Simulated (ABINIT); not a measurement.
# Mg2Si (Fm-3m): G0W0 with ABINIT, start to end

How does a plane-wave GW calculation on Mg2Si (Fm-3m) run from the first input to the gap?

Main program and level: ABINIT 10.8.3; PBE and many-body steps on it, plane waves.

**1. Starting point**

Symmetry: Fm-3m, No. 225, cubic system. The conventional cell has a = 6.350 Å, b = 6.350 Å, c = 6.350 Å, α = 90.00°, β = 90.00°, γ = 90.00°. Nearest to Mg lie 4 Si at 2.75 Å. Nearest to Si lie 8 Mg at 2.75 Å. Farther neighbours are not listed.

The cell and positions come from the Crystallography Open Database and are kept as given unless a step says otherwise.

**2. Ground state**

This step: ABINIT 10.8.3; DFT, PBE, plane waves, norm-conserving pseudopotentials.

The ground-state density comes first.

Contents of run.abi:

```
acell 3*1.0 Angstrom
rprim 
  -0.000000000000 3.175000000000 3.175000000000
  3.175000000000 -0.000000000000 3.175000000000
  3.175000000000 3.175000000000 -0.000000000000
ntypat 2
znucl 12 14
natom 3
typat 1 1 2
xred 
  0.250000000000 0.250000000000 0.250000000000
  0.750000000000 0.750000000000 0.750000000000
  0.000000000000 0.000000000000 0.000000000000
pp_dirpath "pseudos"
pseudos "Mg.upf, Si.upf"
ecut 38
ngkpt 6 6 6
nshiftk 1
shiftk 0 0 0
kptopt 1
chksymbreak 0
nband 17
occopt 1
tolvrs 1e-10
nstep 60
prtwf 0
optforces 0
optstress 0
indata_prefix "in"
outdata_prefix "out"
tmpdata_prefix "tmp"
```

Started as:

```bash
> OMP_NUM_THREADS=1 mpirun -n 4 abinit run.abi > log
```

Numbers of over 12 decimals in the logs are rounded to 6 here.

What it wrote:

```text
.Version 10.8.3 of ABINIT. v10.8.2 released Aug 2026.

 Symmetries : space group Fm -3 m (#225); Bravais cF (face-center cubic)
================================================================================
 Values of the parameters that define the memory need of the present run
     intxc =       0    ionmov =       0      iscf =       7    lmnmax =       6
     lnmax =       6     mgfft =      48  mpssoang =       3    mqgrid =    3001
     natom =       3  nloc_mem =       1    nspden =       1   nspinor =       1
    nsppol =       1      nsym =      48    n1xccc =    2501    ntypat =       2
    occopt =       1   xclevel =       2
-    mband =          17        mffmem =           1         mkmem =           4
       mpw =        4852          nfft =      110592          nkpt =          16
================================================================================
  Rough estimation (10% accuracy) of disk space for files :
================================================================================

--------------------------------------------------------------------------------
------------- Echo of variables that govern the present computation ------------
--------------------------------------------------------------------------------
 -outvars: echo values of preprocessed input variables --------
            acell      1.8897261259E+00  1.8897261259E+00  1.8897261259E+00 Bohr

      chksymbreak           0
             ecut      3.80000000E+01 Hartree
-          fftalg         312

              ixc     -101130
              kpt      0.00000000E+00  0.00000000E+00  0.00000000E+00
                       1.66666667E-01  0.00000000E+00  0.00000000E+00
                       3.33333333E-01  0.00000000E+00  0.00000000E+00
                       5.00000000E-01  0.00000000E+00  0.00000000E+00
                       1.66666667E-01  1.66666667E-01  0.00000000E+00
                       3.33333333E-01  1.66666667E-01  0.00000000E+00
                       5.00000000E-01  1.66666667E-01  0.00000000E+00
                      -3.33333333E-01  1.66666667E-01  0.00000000E+00
                      -1.66666667E-01  1.66666667E-01  0.00000000E+00
   [... 5 further rows ...]
                      -3.33333333E-01  3.33333333E-01  1.66666667E-01
                      -3.33333333E-01  5.00000000E-01  1.66666667E-01
         kptrlatt        6    0    0      0    6    0      0    0    6
          kptrlen      5.09106738E+01
P           mkmem           4
            natom           3
            nband          17
            ngfft          48      48      48
             nkpt          16
            nstep          60
             nsym          48
           ntypat           2
              occ      2.000000  2.000000  2.000000  2.000000  2.000000  2.000000
                       2.000000  2.000000  2.000000  2.000000  2.000000  2.000000
                       0.000000  0.000000  0.000000  0.000000  0.000000
        optforces           0
        optstress           0
            prtwf           0
            rprim     -0.0000000000E+00  3.1750000000E+00  3.1750000000E+00
[...]
spgroup         225

           tolvrs      1.00000000E-10

             xred      2.5000000000E-01  2.5000000000E-01  2.5000000000E-01
[...]
znucl       12.00000   14.00000

================================================================================

 chkinp: Checking input parameters for consistency.

================================================================================
== DATASET  1 ==================================================================
-   mpi_nproc: 4, omp_nthreads: 1 (-1 if OMP is not activated)

--- !DatasetInfo
iteration_state: {dtset: 1, }
dimensions: {natom: 3, nkpt: 16, mband: 17, nsppol: 1, nspinor: 1, nspden: 1, mpw: 4852, }
cutoff_energies: {ecut:  38.0, pawecutdg:  -1.0, }
electrons: {nelect:   2.40000000E+01, charge:   0.00000000E+00, occopt:   1.00000000E+00, tsmear:   1.00000000E-02, }

 Real(R)+Recip(G) space primitive vectors, cartesian coordinates (Bohr,Bohr^-1):
 R(1)=  0.0000000  5.9998804  5.9998804  G(1)= -0.0833350  0.0833350  0.0833350
 R(2)=  5.9998804  0.0000000  5.9998804  G(2)=  0.0833350 -0.0833350  0.0833350
 R(3)=  5.9998804  5.9998804  0.0000000  G(3)=  0.0833350  0.0833350 -0.0833350
 Unit cell volume ucvol=  4.3197418E+02 bohr^3
 Angles (23,13,12)=  6.00000000E+01  6.00000000E+01  6.00000000E+01 degrees

 getcut: wavevector=  0.0000  0.0000  0.0000  ngfft=  48  48  48
         ecut(hartree)=     38.000   => boxcut(ratio)=   2.03858

--- Pseudopotential description ------------------------------------------------
- Mg Generated using ONCVPSP code by D. R. Hamann
- 12.00000  10.00000  171031                  znucl, zion, pspdat
12 -101130 1 -1 1510                          pspcod,pspxc,lmax,lloc,mmax
     nproj     2     2     0
  pspatm : epsatm=    9.22893308
         --- l  ekb(1:nproj) -->
[...]
pspatm: atomic psp has been read  and splines computed

- Si Generated using ONCVPSP code by D. R. Hamann
- 14.00000   4.00000  171031                  znucl, zion, pspdat
12 -101130 2 -1 1510                          pspcod,pspxc,lmax,lloc,mmax
     nproj     2     2     2
  pspatm : epsatm=    9.34321561
         --- l  ekb(1:nproj) -->
[...]
pspatm: atomic psp has been read  and splines computed

   6.67225963E+02                                ecore*ucvol(ha*bohr**3)
--------------------------------------------------------------------------------

_setup2: Arith. and geom. avg. npw (full set) are    4834.755    4834.745

================================================================================

--- !BeginCycle
iteration_state: {dtset: 1, }
solver: {iscf: 7, nstep: 60, nline: 4, wfoptalg: 0, }
tolerances: {tolvrs: 1.00E-10, }

     iter   Etot(hartree)      deltaE(h)  residm     vres2
 ETOT  1  -122.95561708975    -1.230E+02 2.446E-01 2.192E+02
 ETOT  2  -123.03980358774    -8.419E-02 4.649E-03 2.455E+00
 ETOT  3  -123.04006110809    -2.575E-04 9.601E-04 7.374E-02
 ETOT  4  -123.04006924573    -8.138E-06 4.068E-04 6.448E-03
 ETOT  5  -123.04007080526    -1.560E-06 9.430E-05 3.578E-04
 ETOT  6  -123.04007083043    -2.517E-08 1.900E-04 2.464E-05
 ETOT  7  -123.04007083137    -9.430E-10 2.941E-05 7.412E-07
 ETOT  8  -123.04007083139    -2.110E-11 5.923E-05 6.525E-09
 ETOT  9  -123.04007083140    -5.130E-12 8.535E-06 5.730E-11

 At SCF step    9       vres2   =  5.73E-11 < tolvrs=  1.00E-10 =>converged.

--- !ResultsGS
iteration_state: {dtset: 1, }
comment   : Summary of ground state results
lattice_vectors:
- [ -0.0000000,   5.9998804,   5.9998804, ]
- [  5.9998804,  -0.0000000,   5.9998804, ]
- [  5.9998804,   5.9998804,  -0.0000000, ]
lattice_lengths: [   8.48511,    8.48511,    8.48511, ]
lattice_angles: [ 60.000,  60.000,  60.000, ] # degrees, (23, 13, 12)
lattice_volume:   4.3197418E+02
convergence: {deltae: -5.130E-12, res2:  5.730E-11, residm:  8.535E-06, diffor:  0.000E+00, }
etotal    :  -1.23040071E+02
entropy   :   0.00000000E+00
fermie    :   1.51128634E-01
cartesian_stress_tensor: null
pressure_GPa: null
xred      :
- [  2.5000E-01,   2.5000E-01,   2.5000E-01, Mg]
- [  7.5000E-01,   7.5000E-01,   7.5000E-01, Mg]
- [  0.0000E+00,   0.0000E+00,   0.0000E+00, Si]
cartesian_forces: null
force_length_stats: {min: null, max: null, mean: null, }

 Integrated electronic density in atomic spheres:
 ------------------------------------------------
 Atom  Sphere_radius  Integrated_density
[...]
2        2.00000          8.29903553
    3        2.00000          1.73912541
================================================================================

 ----iterations are completed or convergence reached----

 Mean square residual over all n,k,spin=   80.745E-09; max=  85.352E-07
 reduced coordinates (array xred) for    3 atoms
       0.250000000000      0.250000000000      0.250000000000
       0.750000000000      0.750000000000      0.750000000000
       0.000000000000      0.000000000000      0.000000000000
 rms dE/dt=  0.0000E+00; max dE/dt=  0.0000E+00; dE/dt below (all hartree)
    1       0.000000000000      0.000000000000      0.000000000000
    2       0.000000000000      0.000000000000      0.000000000000
    3       0.000000000000      0.000000000000      0.000000000000

 cartesian coordinates (angstrom) at end:
    1      1.587500     1.587500     1.587500
    2      4.762500     4.762500     4.762500
    3      0.000000     0.000000     0.000000
 length scales=  1.889726125908  1.889726125908  1.889726125908 bohr
              =  1.000000000000  1.000000000000  1.000000000000 angstroms
 prteigrs : about to open file out_EIG
 Fermi (or HOMO) energy (hartree) =   0.15113   Average Vxc (hartree)=  -0.32806
 Eigenvalues (hartree) for nkpt=  16  k points:
 kpt#   1, nband= 17, wtk=  0.00463, kpt=  0.0000  0.0000  0.0000 (reduced coord)
  -2.64100   -2.64089   -1.42005   -1.42005   -1.42005   -1.41952   -1.41952   -1.41952
  -0.18403    0.15113    0.15113    0.15113    0.21953    0.24535    0.24535    0.24535
   0.35959
 prteigrs : prtvol=0 or 1, do not print more k-points.

--- !EnergyTerms
iteration_state     : {dtset: 1, }
comment             : Components of total free energy in Hartree
kinetic             :  6.94273588482944E+01
hartree             :  4.62183647429203E+01
xc                  : -1.74090552035716E+01
Ewald energy        : -5.56922155105873E+01
psp_core            :  1.54459686978401E+00
local_psp           : -1.31589280604724E+02
non_local_psp       : -3.55398399735147E+01
total_energy        : -1.23040070831399E+02
total_energy_eV     : -3.34809089112606E+03
band_energy         : -2.74835027617160E+01

== END DATASET(S) ==============================================================
================================================================================

 -outvars: echo values of variables after computation  --------
           etotal     -1.2304007083E+02
            nband          17
             nkpt          16
          spgroup         225
 [... the other variables as echoed above ...]

 Calculation completed.
```

Wall time 12 s (4 MPI ranks of Arm Neoverse V1, shared host); peak memory 0.34 GiB; 46 s of CPU time.

Numbers from this step:

- total energy: -3348.0909 eV
- gap: 0.2027 eV
- k of the valence top: 0, 0, 0
- k of the conduction bottom: 0.5, 0.5, 0
- least direct gap: 1.861 eV

The gap is indirect, with the least direct gap 1.66 eV higher.

[end of part 1 of 3]

[Paths, hosts, dates, memory and timing lines, banners, echoed tables and standing remarks are left out of the program output.]

[Logs are printed without paths, hosts, clocks, repeated set-up lines and the standing remarks that a program may print on its own settings, such as how far it seeks lower states.]

[Runs of the session that timed out or met a known fault of the program may be left out.]

[Hosts, paths, dates, database ids (printed as entryN), source tags and the programs' standing remarks are cut or masked in the printed files.]

[G0W0 gaps are taken among the corrected bands and points alone; a level outside them can change the order at an edge.]

[Where the unnamed code stands beside ABINIT at settings called matched, ABINIT's density can come from a denser mesh and the files from another edition; pairs whose starting gaps differed by over 0.03 eV were left out, so agreement reads better than it is.]
